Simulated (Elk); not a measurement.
# SrMoO3: moments or none, part 2 of 2

Aim: find out whether SrMoO3 carries moments when they start parallel, and what they gain.

Elk 11.2.3 (patched build); PBE with U = 2.50 eV, J = 0.50 eV on Mo d (around mean field); all-electron APW+lo, Dirac cores, scalar-relativistic bands.

So far. Step 2 (Start 1: ferro +): After 26 cycles the largest moment stands at 0.328 μB.

### 3. Run 2 (no spin polarisation)

A run without seeds gives the energy of the state without moments.

Input file elk.in:

```
tasks
  0

xctype
  20

rgkmax
  7.0

nempty
  14

swidth
  0.003

epsengy
  1e-05

maxscl
  100

lmaxi
  2

sppath
  './'

avec
  7.71117673990 0.00000000000 0.00000000000
  0.00000000000 7.71117673990 0.00000000000
  0.00000000000 0.00000000000 7.71117673990

atoms
  3
  'Sr.in'
  1
  0.5000000000 0.5000000000 0.5000000000   0.000000 0.000000 0.000000
  'Mo.in'
  1
  0.0000000000 0.0000000000 0.0000000000   0.000000 0.000000 0.000000
  'O.in'
  3
  0.5000000000 0.0000000000 0.0000000000   0.000000 0.000000 0.000000
  0.0000000000 0.5000000000 0.0000000000   0.000000 0.000000 0.000000
  0.0000000000 0.0000000000 0.5000000000   0.000000 0.000000 0.000000

ngridk
  6 6 6

dft+u
  2 1
  2 2 0.091873 0.018375
```

On the command line:

```bash
> OMP_NUM_THREADS=2 elk
```

Numbers of over 12 decimals in the logs are rounded to 6 here.

Log:

```text
Warning(gndstate): forces or DFT+U at lmaxo under 8 : 6
  [figures from our tests cut]: type lmaxo 8 and lmaxapw 10

--- INFO.OUT ---
┌─────────────────────────┐
│ Elk code version 11.2.3 │
└─────────────────────────┘

All units are atomic (Hartree, Bohr, etc.)

┌─────────────────────────────────────────────────┐
│ Ground-state run starting from atomic densities │
└─────────────────────────────────────────────────┘

Lattice vectors :
   7.711176740       0.000000000       0.000000000
   0.000000000       7.711176740       0.000000000
   0.000000000       0.000000000       7.711176740

Species : 1 (Sr)
 parameters loaded from : Sr.in
 name : strontium
 nuclear charge    :   -38.00000000
 electronic charge :    38.00000000
 atomic mass :    159721.4892
 muffin-tin radius :    2.600000000
 number of radial points in muffin-tin :   1193
 inner part over the whole radius :   0.9909106339E-02
 number on inner part of muffin-tin    :    847
 approximate nuclear radius :   0.8067967193E-04
 number of mesh points to nuclear radius :    415
 atomic positions (lattice), magnetic fields (Cartesian) :
  1 :   0.00000000  0.00000000  0.00000000    0.00000000  0.00000000  0.00000000

Species : 2 (Mo)
 parameters loaded from : Mo.in
 name : molybdenum
 nuclear charge    :   -42.00000000
 electronic charge :    42.00000000
 atomic mass :    174887.9214
 muffin-tin radius :    2.248756764
 number of radial points in muffin-tin :   1193
 inner part over the whole radius :   0.9919910162E-02
 number on inner part of muffin-tin    :    845
 approximate nuclear radius :   0.8334154960E-04
 number of mesh points to nuclear radius :    423
 atomic positions (lattice), magnetic fields (Cartesian) :
  1 :   0.50000000  0.50000000  0.50000000    0.00000000  0.00000000  0.00000000

Species : 3 (O)
 parameters loaded from : O.in
 name : oxygen
 nuclear charge    :   -8.000000000
 electronic charge :    8.000000000
 atomic mass :    29165.12205
 muffin-tin radius :    1.556831606
 number of radial points in muffin-tin :    593
 inner part over the whole radius :   0.9918828045E-02
 number on inner part of muffin-tin    :    406
 approximate nuclear radius :   0.5115538663E-04
 number of mesh points to nuclear radius :    175
 atomic positions (lattice), magnetic fields (Cartesian) :
  1 :   0.00000000  0.50000000  0.50000000    0.00000000  0.00000000  0.00000000
  2 :   0.50000000  0.00000000  0.50000000    0.00000000  0.00000000  0.00000000
  3 :   0.50000000  0.50000000  0.00000000    0.00000000  0.00000000  0.00000000

Total number of atoms per unit cell :    5
Total muffin-tin volume :    168.6731450
 ratio of muffin-tin to unit cell volume :   0.3678611896

Spin treatment :
 spin-unpolarised

Number of Bravais lattice symmetries :   48
Number of crystal symmetries         :   48
Crystal has inversion symmetry
Real symmetric eigensolver will be used

k-point grid :      6     6     6
k-point offset :    0.000000000       0.000000000       0.000000000
k-point set is reduced with full crystal symmetry group
Total number of k-points :       20

Muffin-tin radius times maximum |G+k| :    7.000000000
 using average radius
Maximum |G+k| for APW functions       :    3.676759638
Maximum (1/2)|G+k|²                   :    6.759280718
Maximum |G| for potential and density :    12.00000000
Constant for pseudocharge density :    8
 order of it for each species :   15  15  15
 order of it for pair densities of each species (exact exchange by exxq0 0: 15) :   15  14   5
Radial integration step length :    1

G-vector grid sizes :     30    30    30
Number of G-vectors :    13301

Maximum angular momentum used for
 APW functions            :    8
 outer part of muffin-tin :    6
 inner part of muffin-tin :    2

Number of empty states         :     70
Total number of valence states :     92
Total number of core states    :     62

Third-order local-orbitals added for an l without core states : T
Total number of local-orbitals :     50

Exchange-correlation functional :     20     0     0
 Perdew-Burke-Ernzerhof, Phys. Rev. Lett. 77, 3865 (1996)
 gradient requirement :    1
 generalised gradient approximation (GGA)

DFT+U calculation
 around mean field (AMF)
 see Phys. Rev. B 49, 14211 (1994)
 species : 2 (Mo), l = 2, U =   0.09187300, J =   0.01837500

Smearing type :    3
 Fermi-Dirac
Smearing width :   0.3000000000E-02
Effective electronic temperature (K) :    947.3250744

Mixing type :    3
 Broyden mixing, J. Phys. A: Math. Gen. 17, L317 (1984)

Kohn-Sham potential initialised from atomic data

┌──────────────────────────────┐
│ Self-consistent loop started │
└──────────────────────────────┘

┌─────────────────┐
│ Loop number : 1 │
└─────────────────┘

Energies :
 Fermi                       :     0.246374
 sum of occupied eigenvalues :     -4401.6129465213
 electron kinetic            :      7696.3207313148
 core electron kinetic       :      7506.3196310499
 Coulomb                     :     -14897.430274607
 Coulomb potential           :     -11770.217560952
 nuclear-nuclear             :     -887.42578297333
 electron-nuclear            :     -16267.518346333
 Hartree                     :      2257.5138546991
 Madelung                    :     -9012.3214941315
 xc potential                :     -327.71611688432
 exchange                    :     -250.22893522175
 correlation                 :     -4.888915
 DFT+U                       :     0.12962948458812E-02
 electron entropic           :    -0.24368863971168E-02
 total energy                :     -7456.2285337443

Density of states at Fermi energy :    83.39020339
 (states/Hartree/unit cell)

Estimated indirect band gap :   0.1482050031E-02
 from k-point 8 to k-point 9
Estimated direct band gap   :   0.1562921025E-02
 at k-point 8

Charges :
 core                        :    62.00000000
 valence                     :    42.00000000
 interstitial                :    7.263925668
 muffin-tins (core leakage)
  species : 1 (Sr)
   atom 1                    :    35.80955488     (  0.2879820276E-04)
  species : 2 (Mo)
   atom 1                    :    38.28723618     (  0.5145502406E-05)
  species : 3 (O)
   atom 1                    :    7.546427757     ( -0.8572280308E-07)
   atom 2                    :    7.546427757     ( -0.8572280308E-07)
   atom 3                    :    7.546427757     ( -0.8572280308E-07)
 total in muffin-tins        :    96.73607433
 total calculated charge     :    103.9989111
 total charge                :    104.0000000
 error                       :   0.1088868089E-02

[... earlier loops left out ...]

┌──────────────────┐
│ Loop number : 19 │
└──────────────────┘

Energies :
 Fermi                       :     0.337030
 sum of occupied eigenvalues :     -4391.6737826446
 electron kinetic            :      7698.7080936504
 core electron kinetic       :      7505.5515540195
 Coulomb                     :     -14899.366668065
 Coulomb potential           :     -11758.825361589
 nuclear-nuclear             :     -887.42578297333
 electron-nuclear            :     -16282.682978912
 Hartree                     :      2270.7420938209
 Madelung                    :     -9019.9539872702
 xc potential                :     -331.55651470632
 exchange                    :     -249.83182332124
 correlation                 :     -4.912752
 DFT+U                       :     0.14642162511539E-02
 electron entropic           :    -0.27809380441297E-02
 total energy                :     -7455.4044660293

Density of states at Fermi energy :    99.28341030
 (states/Hartree/unit cell)

Estimated indirect band gap :   0.1053370030E-02
 from k-point 6 to k-point 9
Estimated direct band gap   :   0.4191802878E-02
 at k-point 8

Charges :
 core                        :    62.00000000
 valence                     :    42.00000000
 interstitial                :    7.743240135
 muffin-tins (core leakage)
  species : 1 (Sr)
   atom 1                    :    35.91172729     (  0.2799966024E-04)
  species : 2 (Mo)
   atom 1                    :    39.31905128     (  0.4757019568E-05)
  species : 3 (O)
   atom 1                    :    7.008660430     ( -0.8075147795E-07)
   atom 2                    :    7.008660430     ( -0.8075147795E-07)
   atom 3                    :    7.008660430     ( -0.8075147795E-07)
 total in muffin-tins        :    96.25675987
 total calculated charge     :    103.9992005
 total charge                :    104.0000000
 error                       :   0.7995433124E-03

┌──────────────────────────────┐
│ Self-consistent loop stopped │
└──────────────────────────────┘

Warning : forces or DFT+U at lmaxo under 8 : 6

Wrote STATE.OUT
```

The job ended after 2.6 min (2 threads of Intel Xeon Platinum 8259CL at 2.50GHz (Skylake/Cascade Lake), shared host; peak memory 0.2 GiB; 5.1 min of CPU time).

This step gave:

- density of states at the Fermi level: 3.649 states/eV/cell
- final state: non-magnetic (no spin polarisation)

It lies 9.06 meV a seeded atom over the first start.

### 4. Energies of the orders

These are free energies at a smearing of 0.0816 eV, so its entropy term is in the differences. They are divided by the number of seeded atoms, so that cells of unlike size compare.

Orders:

```
               start    final state  typed order kept  energy over the lowest (meV a seeded atom)  largest sphere moment (μB)  net moment (μB a primitive cell)  DOS at the Fermi level (states/eV a primitive cell)  mesh matched  CPU time (s)
             ferro +  ferromagnetic               yes                                           0                      0.3276                            0.4675                                                2.618           yes          1641
no spin polarisation   non-magnetic                 -                                       9.056                           0                                 0                                                3.649           yes         304.3
```

### 5. What came out

| Quantity | Value |
| --- | --- |
| lower run | with moments |
| largest site moment | 0.328 μB |
| run without spin seeds, over the lowest | 9.06 meV a seeded atom |

**Reading.** The crystal holds moments, up to 0.328 μB, and gains 9.06 meV a seeded atom by them. Spin polarisation gains little. No antiferromagnetic order was tried, so the session says nothing on how the moments order. The net moment is no whole number, as in a metal, where a U can create or inflate moments that the crystal lacks. With a GGA and lmaxo under 10 this build's totals carry angular errors that reach some ten meV an atom in oxides, so smaller differences are in doubt.

[Logs and program files are shortened in this print: banners, set-up blocks, solver, clock and traceback lines can be left out without a mark of their own.]

[Logs are printed without paths, hosts, clocks, repeated set-up lines and the standing remarks that a program may print on its own settings, such as how far it seeks lower states.]

[Hosts, paths, dates, database ids (printed as entryN), source tags and the programs' standing remarks are cut or masked in the printed files.]

[Where a cell is said to come from a database of computed structures, the database is the Materials Project.]
